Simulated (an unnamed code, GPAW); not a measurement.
# SiI2 (model structure) sheet: optical absorption

Aim: how much light one layer of SiI2 (model structure) absorbs, and at which energies. The structure is a model built here, which may or may not match a known phase. The cell is first relaxed with the unnamed code.

Method: DFT, revPBE, plane-wave PAW (GPAW data sets), scalar-relativistic, RPA, optical limit, in GPAW 26.7.0.

**1. Starting point**

The cell holds 3 atoms: 2 I and 1 Si. Its edges and angles: a = 4.046 Å, b = 4.046 Å, c = 30.452 Å, α = 90.0°, β = 90.0°, γ = 120.0°. All Ge replaced by Si in a single layer of GeI2. Vacuum lies along c. The height across the vacuum is the one that the program set for its solve, not the one typed.

Coordinates:

```cif
data_structure
_symmetry_space_group_name_H-M 'P 1'
_symmetry_Int_Tables_number 1
_cell_length_a 4.0459
_cell_length_b 4.0459
_cell_length_c 30.4518
_cell_angle_alpha 90.000
_cell_angle_beta 90.000
_cell_angle_gamma 120.000
_cell_volume 431.70
loop_
_atom_site_label
_atom_site_type_symbol
_atom_site_fract_x
_atom_site_fract_y
_atom_site_fract_z
_atom_site_occupancy
I1 I 0.00000 0.00000 0.37306 1
I2 I 0.66667 0.33333 0.26384 1
Si3 Si 0.33333 0.66667 0.31845 1
```

**2. Relaxation**

Spectra hang on bond lengths, so the cell is first brought to its minimum.

This step: DFT, revPBE, plane-wave PAW, default files, scalar-relativistic, relaxation (unnamed code).

input.yaml reads:

```yaml
crystal:
  lattice:
    - [4.0459472387, 0.0, 0.0]
    - [-2.0229736194, 3.5038930911, 0.0]
    - [0.0, 0.0, 19.395]
  atoms:
    - { symbol: I, position: [0.0, 0.0, 0.58574132] }
    - { symbol: I, position: [0.6666666667, 0.3333333333, 0.41425868] }
    - { symbol: Si, position: [0.3333333333, 0.6666666667, 0.5] }
  periodic: [true, true, false]
kpoints:
  mp_grid: { grid: [6, 6, 1] }
scf:
  occupations: { method: fermi_dirac, width: 0.05 }
hamiltonian:
  xc: revpbe
output:
  forces: true
  stress: true
  write_density: true
  write_potential: true
  elf: true
  volumetric_format: npy
relax:
  f_tol: 0.02
  max_steps: 50
  cell: {}
```

The run is started by

```
dft run input.yaml --threads 1 --pin off --max-ram 4096MiB --backend cpu --events-out ev --progress --plain --runs-dir out
```

Numbers of over 12 decimals in the logs are rounded to 6 here.

Log:

```text
Warning: crystal.periodic: the lattice vector that does not repeat stood 0.000° off the slab's normal, 19.395 Å along it as the deck builds it. The run solves the slab on a vector along the normal, 30.452 Å long, with every atom where it was (on the deck's vector they left 16.07 Å outside them, and the widest stretch free of ions among them is 1.66 Å). A fractional position that the run reports is one of the run's ce [...]
crystal.periodic: the lattice vector that does not repeat stood 0.000° off the slab's normal, 19.395 Å along it as the deck builds it. The run solves the slab on a vector along the normal, 30.452 Å long, with every atom where it was (on the deck's vector they left 16.07 Å outside them, and the widest stretch free of ions among them is 1.66 Å). A fractional position that the run reports is one of the run's cell, which [...]
Engine: dft, aarch64-unknown-linux-gnu
Pseudopotentials: kind: paw
Pseudopotential: I, paw, valence charge 17, recommended cutoff 420 eV (normal), I.paw
Pseudopotential: Si, paw, valence charge 4, recommended cutoff 420 eV (normal), Si.paw
Functional definition: revPBE
  parameter kappa = 1.245
  parameter beta = 0.066725
  exchange = pbe_x(kappa = kappa, mu = beta*pi^2/3)
  correlation = pbe_c(beta = beta)
Crystal: 3 atoms, lattice volume = 431.702 Å³
Basis set: ecut = 420 eV, 8441 PW (Γ), exchange–correlation on 60×60×432 points (8 copies of the dense FFT grid, shifted against one another)
Bands: 23, of which v1, the nominal top of the filled ones, is band 19 counted from 1 (18 counted from 0)
Symmetry: 12 space group operations
Space group: P-3m1 (ITA 164), of the structure as read, at distance tolerance 7.6e-5 Å
k-points: 7 of 36
Non-local potential: I, projectors of the file, l = 0: 2, l = 1: 2, l = 2: 2, l = 3: 2
Non-local potential: Si, projectors of the file, l = 0: 2, l = 1: 2, l = 2: 2
PAW form: soft (Blöchl's): semilocal exchange-correlation on the pseudo side does not see the compensation charge
PAW frozen core: I, regenerated for the run's functional, and the local potential with it (the file was generated under x = pbe(κ = 0.804, μ = 0.219515), c = pbe(β = 0.066725))
PAW frozen core: Si, regenerated for the run's functional, and the local potential with it (the file was generated under x = pbe(κ = 0.804, μ = 0.219515), c = pbe(β = 0.066725))
PAW one-centre angular grid: I, 590 points (default); XC on 64 Gauss nodes
PAW one-centre angular grid: Si, 110 points (default); XC on 64 Gauss nodes
Initial density: superposition of atomic densities (neutral atoms: chi_scale 0, normalization atom), corrected by the library's trained network
Initial wavefunctions: pseudopotential atomic-orbital guess
Functional: x = revpbe(κ = 1.245, μ = 0.219515), c = pbe(β = 0.066725)
SCF iter   1: F=—  HF=-15676.899291 eV  |F-HF|=—  |Δ(HF+E_count)|=         —  Δρ=1.03e-3  dr2=6.62e-3  ethr=1.77e-3  ⟨swp⟩=14.9  Hψ=1280  notcnv=0
preconditioner: auto → Resta (q_TF=auto, 1.820 Å⁻¹)  ε∞=1.7  [insulator: Δε(μ)=1.650 eV  Ē_g=8.845 eV  σ=0.050 eV  W_gap=1.00  n_scr=34 (ndim 8)  ℏωp=7.6 eV  f_vac=0.756  D(μ)=0.00/eV (n_scr^D=0)  ε∞_Penn≈1.7  vacuum switching on, ρ_ref=5.7e-3 e/Å³]
SCF iter   2: F=—  HF=-15676.900937 eV  |F-HF|=—  |Δ(HF+E_count)|=   1.65e-3  Δρ=4.91e-4  dr2=2.80e-3  ethr=1.74e-5  ⟨swp⟩=3.4  Hψ=455  notcnv=0
SCF iter   3: F=—  HF=-15676.901041 eV  |F-HF|=—  |Δ(HF+E_count)|=   1.05e-4  Δρ=2.77e-4  dr2=4.86e-4  ethr=7.37e-6  ⟨swp⟩=3.3  Hψ=322  notcnv=0
SCF iter   4: F=—  HF=-15676.901414 eV  |F-HF|=—  |Δ(HF+E_count)|=   3.73e-4  Δρ=1.48e-4  dr2=1.46e-4  ethr=1.28e-6  ⟨swp⟩=2.7  Hψ=245  notcnv=0
SCF iter   5: F=—  HF=-15676.901511 eV  |F-HF|=—  |Δ(HF+E_count)|=   9.64e-5  Δρ=5.18e-5  dr2=2.91e-5  ethr=3.83e-7  ⟨swp⟩=2.3  Hψ=238  notcnv=0
SCF iter   6: F=—  HF=-15676.901558 eV  |F-HF|=—  |Δ(HF+E_count)|=   4.73e-5  Δρ=9.36e-6  dr2=7.42e-7  ethr=7.66e-8  ⟨swp⟩=3.7  Hψ=332  notcnv=0
SCF iter   7: F=-15676.901558 eV  HF=-15676.901558 eV  |F-HF|=3.60e-8  |Δ(HF+E_count)|=   2.17e-9  Δρ=1.49e-6  dr2=1.40e-8  ethr=2.63e-10  ⟨swp⟩=12.1  Hψ=1556  notcnv=0
SCF 1 converged in 7 iterations: F = -15676.901558 eV  dr2 = 1.40e-8
  greatest PAW one-centre occupation: 0.999 electrons in one spin orbital (limit 2), on the I atom at site 1 (counted from 0), in its partial waves of l = 2
relax step   1: F+E_penalty+E_count = -15676.90155791 eV  Δ(F+E_penalty+E_count) = +0.000e0 eV  max|allowed force component| = 5.805e-1 eV/Å  Δτ_max = 0.0000 Å  P = +3.242 N/m  Ω = 431.702 Å³  fix = [c, alpha, beta]  reactions: c +0.000 N/m  (7 SCF iters, dr2 threshold 1.00e-7 eV, accepted)
Crystal: 3 atoms, lattice volume = 450.835 Å³
Basis set: ecut = 420 eV, 8657 PW (Γ), exchange–correlation on 60×60×432 points (8 copies of the dense FFT grid, shifted against one another)
Initial density: handed on by an earlier stage of this run
Initial wavefunctions: those handed on with the density
iter 1 solved again at ethr=2.93e-4 eV; its pass at ethr=3.10e-3 eV (dr2=1.11e-1 eV) is discarded
SCF iter   1: F=—  HF=-15677.046182 eV  |F-HF|=—  |Δ(HF+E_count)|=         —  Δρ=3.14e-3  dr2=1.12e-1  ethr=2.93e-4  ⟨swp⟩=2.0  Hψ=1231  notcnv=0
preconditioner: auto → Resta (q_TF=auto, 1.807 Å⁻¹)  ε∞=1.8  [insulator: Δε(μ)=2.033 eV  Ē_g=8.443 eV  σ=0.050 eV  W_gap=1.00  n_scr=46 (ndim 8)  ℏωp=7.4 eV  f_vac=0.749  D(μ)=0.00/eV (n_scr^D=0)  ε∞_Penn≈1.8  vacuum switching on, ρ_ref=5.2e-3 e/Å³]
SCF iter   2: F=—  HF=-15677.025969 eV  |F-HF|=—  |Δ(HF+E_count)|=   2.02e-2  Δρ=1.33e-3  dr2=2.09e-2  ethr=2.93e-4  ⟨swp⟩=4.1  Hψ=276  notcnv=0
SCF iter   3: F=—  HF=-15677.022490 eV  |F-HF|=—  |Δ(HF+E_count)|=   3.48e-3  Δρ=8.03e-4  dr2=1.57e-3  ethr=5.50e-5  ⟨swp⟩=2.9  Hψ=307  notcnv=0
SCF iter   4: F=—  HF=-15677.022690 eV  |F-HF|=—  |Δ(HF+E_count)|=   2.00e-4  Δρ=1.60e-4  dr2=1.03e-4  ethr=4.13e-6  ⟨swp⟩=3.0  Hψ=305  notcnv=0
SCF iter   5: F=—  HF=-15677.022760 eV  |F-HF|=—  |Δ(HF+E_count)|=   7.01e-5  Δρ=6.14e-5  dr2=2.39e-5  ethr=2.71e-7  ⟨swp⟩=3.0  Hψ=322  notcnv=0
SCF iter   6: F=—  HF=-15677.022757 eV  |F-HF|=—  |Δ(HF+E_count)|=   3.66e-6  Δρ=1.28e-5  dr2=1.24e-6  ethr=6.29e-8  ⟨swp⟩=2.4  Hψ=296  notcnv=0
SCF iter   7: F=-15677.022757 eV  HF=-15677.022757 eV  |F-HF|=8.65e-9  |Δ(HF+E_count)|=   3.94e-7  Δρ=3.42e-6  dr2=9.37e-8  ethr=7.89e-10  ⟨swp⟩=14.3  Hψ=1399  notcnv=0
SCF 2 converged in 7 iterations: F = -15677.022757 eV  dr2 = 9.37e-8
relax step   2: F+E_penalty+E_count = -15677.02275702 eV  Δ(F+E_penalty+E_count) = -1.212e-1 eV  max|allowed force component| = 2.132e-1 eV/Å  Δτ_max = 0.1400 Å  P = +0.784 N/m  Ω = 450.835 Å³  energy of the carried Pulay correction = -3.770e-4 eV  fix = [c, alpha, beta]  reactions: c +0.000 N/m  (7 SCF iters, dr2 threshold 3.00e-7 eV, accepted)
Crystal: 3 atoms, lattice volume = 466.459 Å³
Basis set: ecut = 420 eV, 8999 PW (Γ), exchange–correlation on 60×60×432 points (8 copies of the dense FFT grid, shifted against one another)
iter 1 solved again at ethr=6.32e-6 eV; its pass at ethr=3.10e-3 eV (dr2=2.40e-3 eV) is discarded
SCF iter   1: F=—  HF=-15677.059346 eV  |F-HF|=—  |Δ(HF+E_count)|=         —  Δρ=9.79e-4  dr2=2.50e-3  ethr=6.32e-6  ⟨swp⟩=4.6  Hψ=1403  notcnv=0
preconditioner: auto → Resta (q_TF=auto, 1.796 Å⁻¹)  ε∞=1.8  [insulator: Δε(μ)=1.811 eV  Ē_g=8.388 eV  σ=0.050 eV  W_gap=1.00  n_scr=46 (ndim 8)  ℏωp=7.3 eV  f_vac=0.755  D(μ)=0.00/eV (n_scr^D=0)  ε∞_Penn≈1.8  vacuum switching on, ρ_ref=5.1e-3 e/Å³]
SCF iter   2: F=—  HF=-15677.058922 eV  |F-HF|=—  |Δ(HF+E_count)|=   4.24e-4  Δρ=4.58e-4  dr2=5.41e-4  ethr=6.32e-6  ⟨swp⟩=3.0  Hψ=234  notcnv=0
SCF iter   3: F=—  HF=-15677.058935 eV  |F-HF|=—  |Δ(HF+E_count)|=   1.30e-5  Δρ=1.65e-4  dr2=2.96e-4  ethr=1.42e-6  ⟨swp⟩=2.9  Hψ=229  notcnv=0
SCF iter   4: F=—  HF=-15677.058937 eV  |F-HF|=—  |Δ(HF+E_count)|=   2.56e-6  Δρ=4.06e-5  dr2=5.57e-6  ethr=7.79e-7  ⟨swp⟩=2.6  Hψ=220  notcnv=0
SCF iter   5: F=-15677.058941 eV  HF=-15677.058941 eV  |F-HF|=9.92e-8  |Δ(HF+E_count)|=   3.68e-6  Δρ=6.76e-6  dr2=2.27e-7  ethr=7.89e-10  ⟨swp⟩=11.7  Hψ=1514  notcnv=0
SCF 3 converged in 5 iterations: F = -15677.058941 eV  dr2 = 2.27e-7
relax step   3: F+E_penalty+E_count = -15677.05894114 eV  Δ(F+E_penalty+E_count) = -3.618e-2 eV  max|allowed force component| = 5.851e-2 eV/Å  Δτ_max = 0.0658 Å  P = +0.395 N/m  Ω = 466.459 Å³  energy of the carried Pulay correction = -6.730e-4 eV  fix = [c, alpha, beta]  reactions: c +0.000 N/m  (5 SCF iters, dr2 threshold 3.00e-7 eV, accepted)
[...]
relax step   4: F+E_penalty+E_count = -15677.06630742 eV  Δ(F+E_penalty+E_count) = -7.366e-3 eV  max|allowed force component| = 5.479e-3 eV/Å  Δτ_max = 0.0367 Å  P = +0.074 N/m  Ω = 478.380 Å³  energy of the carried Pulay correction = -8.921e-4 eV  fix = [c, alpha, beta]  reactions: c +0.000 N/m  (5 SCF iters, dr2 threshold 2.20e-7 eV, accepted)
[...]
relax step   5: F+E_penalty+E_count = -15677.06641100 eV  Δ(F+E_penalty+E_count) = -1.036e-4 eV  max|allowed force component| = 2.004e-3 eV/Å  Δτ_max = 0.0012 Å  P = +0.002 N/m  Ω = 480.159 Å³  energy of the carried Pulay correction = -9.243e-4 eV  fix = [c, alpha, beta]  reactions: c +0.000 N/m  (5 SCF iters, dr2 threshold 7.78e-9 eV, accepted)
Initial wavefunctions: pseudopotential atomic-orbital guess (no wavefunctions were taken with the density)
iter 1 solved again at ethr=4.36e-6 eV; its pass at ethr=3.10e-3 eV (dr2=1.66e-3 eV) is discarded
SCF iter   1: F=—  HF=-15677.011468 eV  |F-HF|=—  |Δ(HF+E_count)|=         —  Δρ=5.59e-4  dr2=1.19e-4  ethr=4.36e-6  ⟨swp⟩=4.3  Hψ=1619  notcnv=0
preconditioner: auto → Resta (q_TF=auto, 1.788 Å⁻¹)  ε∞=1.7  [insulator: Δε(μ)=1.742 eV  Ē_g=8.345 eV  σ=0.050 eV  W_gap=1.00  n_scr=46 (ndim 8)  ℏωp=7.2 eV  f_vac=0.757  D(μ)=0.00/eV (n_scr^D=0)  ε∞_Penn≈1.7  vacuum switching on, ρ_ref=5.1e-3 e/Å³]
SCF iter   2: F=—  HF=-15677.047428 eV  |F-HF|=—  |Δ(HF+E_count)|=   3.60e-2  Δρ=2.80e-4  dr2=3.26e-5  ethr=3.14e-7  ⟨swp⟩=3.4  Hψ=318  notcnv=0
SCF iter   3: F=—  HF=-15677.058951 eV  |F-HF|=—  |Δ(HF+E_count)|=   1.15e-2  Δρ=1.63e-4  dr2=9.56e-6  ethr=8.59e-8  ⟨swp⟩=3.1  Hψ=286  notcnv=0
SCF iter   4: F=—  HF=-15677.065472 eV  |F-HF|=—  |Δ(HF+E_count)|=   6.52e-3  Δρ=7.11e-5  dr2=5.14e-6  ethr=2.52e-8  ⟨swp⟩=3.3  Hψ=282  notcnv=0
SCF iter   5: F=—  HF=-15677.067358 eV  |F-HF|=—  |Δ(HF+E_count)|=   1.89e-3  Δρ=9.32e-6  dr2=2.74e-7  ethr=1.35e-8  ⟨swp⟩=3.0  Hψ=250  notcnv=0
SCF iter   6: F=—  HF=-15677.067339 eV  |F-HF|=—  |Δ(HF+E_count)|=   1.89e-5  Δρ=1.55e-6  dr2=1.36e-8  ethr=7.21e-10  ⟨swp⟩=3.1  Hψ=269  notcnv=0
SCF iter   7: F=—  HF=-15677.067340 eV  |F-HF|=—  |Δ(HF+E_count)|=   1.34e-6  Δρ=4.10e-7  dr2=1.22e-9  ethr=3.58e-11  ⟨swp⟩=3.0  Hψ=247  notcnv=0
SCF iter   8: F=—  HF=-15677.067340 eV  |F-HF|=—  |Δ(HF+E_count)|=   8.43e-8  Δρ=7.42e-8  dr2=6.59e-11  ethr=3.20e-12  ⟨swp⟩=3.0  Hψ=254  notcnv=0
SCF iter   9: F=-15677.067340 eV  HF=-15677.067340 eV  |F-HF|=8.37e-11  |Δ(HF+E_count)|=   5.78e-9  Δρ=1.69e-8  dr2=3.08e-12  ethr=1.00e-12  ⟨swp⟩=13.4  Hψ=1025  notcnv=0
SCF 6 converged in 9 iterations: F = -15677.067340 eV  dr2 = 3.08e-12
relax step   6: F+E_penalty+E_count = -15677.06734020 eV  Δ(F+E_penalty+E_count) = -9.292e-4 eV  max|allowed force component| = 2.142e-3 eV/Å  Δτ_max = 0.0000 Å  P = +0.006 N/m  Ω = 480.159 Å³  fix = [c, alpha, beta]  reactions: c +0.000 N/m  stress off target by 5.94e-3 N/m on what of the cell is left free  SCF on the basis re-selected at this cell (its energy is not comparable with the rows above)  (9 SCF iters)
basis re-selected at this cell: Δ(F+E_penalty+E_count) = -9.292e-4 eV, ΔP = +0.004 N/m vs the last step (what re-selecting the basis moved, of the pressure what is left beyond the Pulay correction that the steps carried, after the strain that the cell walked since its last selection, with what the two solves' SCF thresholds leave and, on support functions, any second-order correction that the steps lacked; it is no m [...]
WARN: The output density's exchange-correlation potential varies sharply where the density is thin. Do not read a vacuum level from v_tot or v_xc, or from such a field of the output density. On a cell that repeats whose density bears no net charge and no dipole along the vacuum's axis use v_es (v_loc + v_h of the components); under efield.dipole_correction with no amplitude use v_es + v_field, which holds any externa [...]
SCF converged after 9 iterations
Free energy (F): -15677.067340 eV
Harris-Foulkes:  -15677.067340 eV  (|F-HF|=8.37e-11)
Internal energy: -15677.067340 eV  (E = F + TS)
E sigma→0 (E₀):  -15677.067340 eV
Fermi energy:    -4.601317 eV
--- Per-component energies (eV) ---
  E_band       = -1185.225770
  E_kinetic    = 411.055517
  E_local      = -51174.190010  (includes V_loc(G=0)·N_el)
  E_nonlocal   = -157.084879
  E_hartree    = 25433.420109
  E_xc         = -309.542890
  E_vxc        = -300.438991  (∫ρ·V_xc dr)
  E_paw        = -10157.720108  (= ΣΔE_a)
  E_vpaw       = -831.407408  (= ΣTr[D̂ρ^β])
  E_aug_tail   = -0.000032  (compensation charges beyond the density's cutoff)
  E_ewald      = 20277.101423
  E_core_change = -0.106469  (= ΣΔE_core)
  E_smearing   = -0.000000  (= −TS)
  E_closure    = -0.000000  (closes the sum)
  Σ components = -15677.067340   (vs F -15677.067340, Δ=0.00e0)
--- Forces (eV/Å), atoms counted from 1 ---
  atom   1  I     -0.00000000    -0.00000000    -0.00214239
  atom   2  I     -0.00000000     0.00000000     0.00214239
  atom   3  Si     0.00000000    -0.00000000     0.00000000
  max |Σ_I F_I| component: 6.94e-18 eV/Å
--- 2D stress c σ (N/m, compression-positive) ---
        0.005944      -0.000000      -0.000000
       -0.000000       0.005944      -0.000000
       -0.000000      -0.000000       0.000000
  P = ½ c Tr σ = 0.0059 N/m
--- Band table (eV; the first three rows and the last of 7) ---
  k-point 0: bands = [... 15 lower, -6.9363, -6.7636, -6.7636, -6.0536, -3.7873, -3.1840, -3.1840, -0.6027]
  k-point 1: bands = [... 15 lower, -7.4289, -7.1539, -6.6467, -5.5300, -3.3494, -2.8713, -2.6905, -0.3183]
  k-point 2: bands = [... 15 lower, -7.9477, -7.0776, -6.7886, -6.0429, -2.9431, -2.4046, -2.0031, -0.4394]
  k-point 6: bands = [... 15 lower, -8.7724, -7.1601, -7.1601, -5.6882, -2.1696, -2.1696, -1.8144, 1.1809]
  the weakly bound empty levels are not read free of the cell's end (no_gap_told)
--- Relaxed structure (5 steps of the walk, 5 accepted, 1 SCFs on fresh bases) ---
  F+E_penalty+E_count = -15677.06734020 eV   max|allowed force component| = 2.142e-3 eV/Å   (the final SCF, on the basis selected at the relaxed cell)
  cell:  # Å, volume = 480.1589 Å³
    - [4.266980, 3.0444491157511456e-11, 0]
    - [-2.133490, 3.695313, 0]
    - [0, 0, 30.4518116056]
  atoms:
    - { symbol: I, position: [3.8352005849215986e-19, 1.9176002924844789e-19, 0.374256] }
    - { symbol: I, position: [0.666667, 0.333333, 0.262652] }
    - { symbol: Si, position: [0.333333, 0.666667, 0.318454] }
```

Run time: 24 s. Hardware: 1 thread of Arm Neoverse V2, shared host; peak memory 0.58 GiB.

With the open boundary the program solves in a cell lengthened to 30.5 Å along the normal; volumes below are of that cell.

The steps of the relaxation:

```
step  energy less that of the first step (eV)  largest force component (eV/Å)  volume (Å³)
   1                                   0.0000                          0.5805       431.70
   2                                  -0.1212                          0.2132       450.84
   3                                  -0.1574                          0.0585       466.46
   4                                  -0.1647                          0.0055       478.38
   5                                  -0.1649                          0.0020       480.16
  6*                                  -0.1658                          0.0021       480.16
```

Relaxation steps marked * repeat the geometry before them on a plane-wave basis chosen anew for their cell, so energy and pressure can jump there.

Forces are held to the 12 operations that the run works with; a distortion that breaks them can't arise in this run.

```
cell as run  before  after  change
      a (Å)   4.046  4.267  +5.5 %
      b (Å)   4.046  4.267  +5.5 %
```

The atoms that moved most (Å, along periodic axes as changes of fractional coordinates times the final cell, across vacuum about the mean position):

```
atom     dx     dy      dz  length
  I1  0.000  0.000   0.036   0.036
  I2  0.000  0.000  -0.036   0.036
```

Final coordinates:

```
I Si
1.0
     4.26698    0.00000    0.00000
    -2.13349    3.69531    0.00000
     0.00000    0.00000   30.45181
I Si
2 1
Direct
  0.00000 0.00000 0.37426
  0.66667 0.33333 0.26265
  0.33333 0.66667 0.31845
```

The relaxation ends with a largest force component of 0.0021 eV/Å.

[end of part 1 of 2]

[Machine, clock and banner lines and Python warnings are left out of the logs.]

[Logs are printed without paths, hosts, clocks, repeated set-up lines and the standing remarks that a program may print on its own settings, such as how far it seeks lower states.]

[Hosts, paths, dates, database ids (printed as entryN), source tags and the programs' standing remarks are cut or masked in the printed files.]
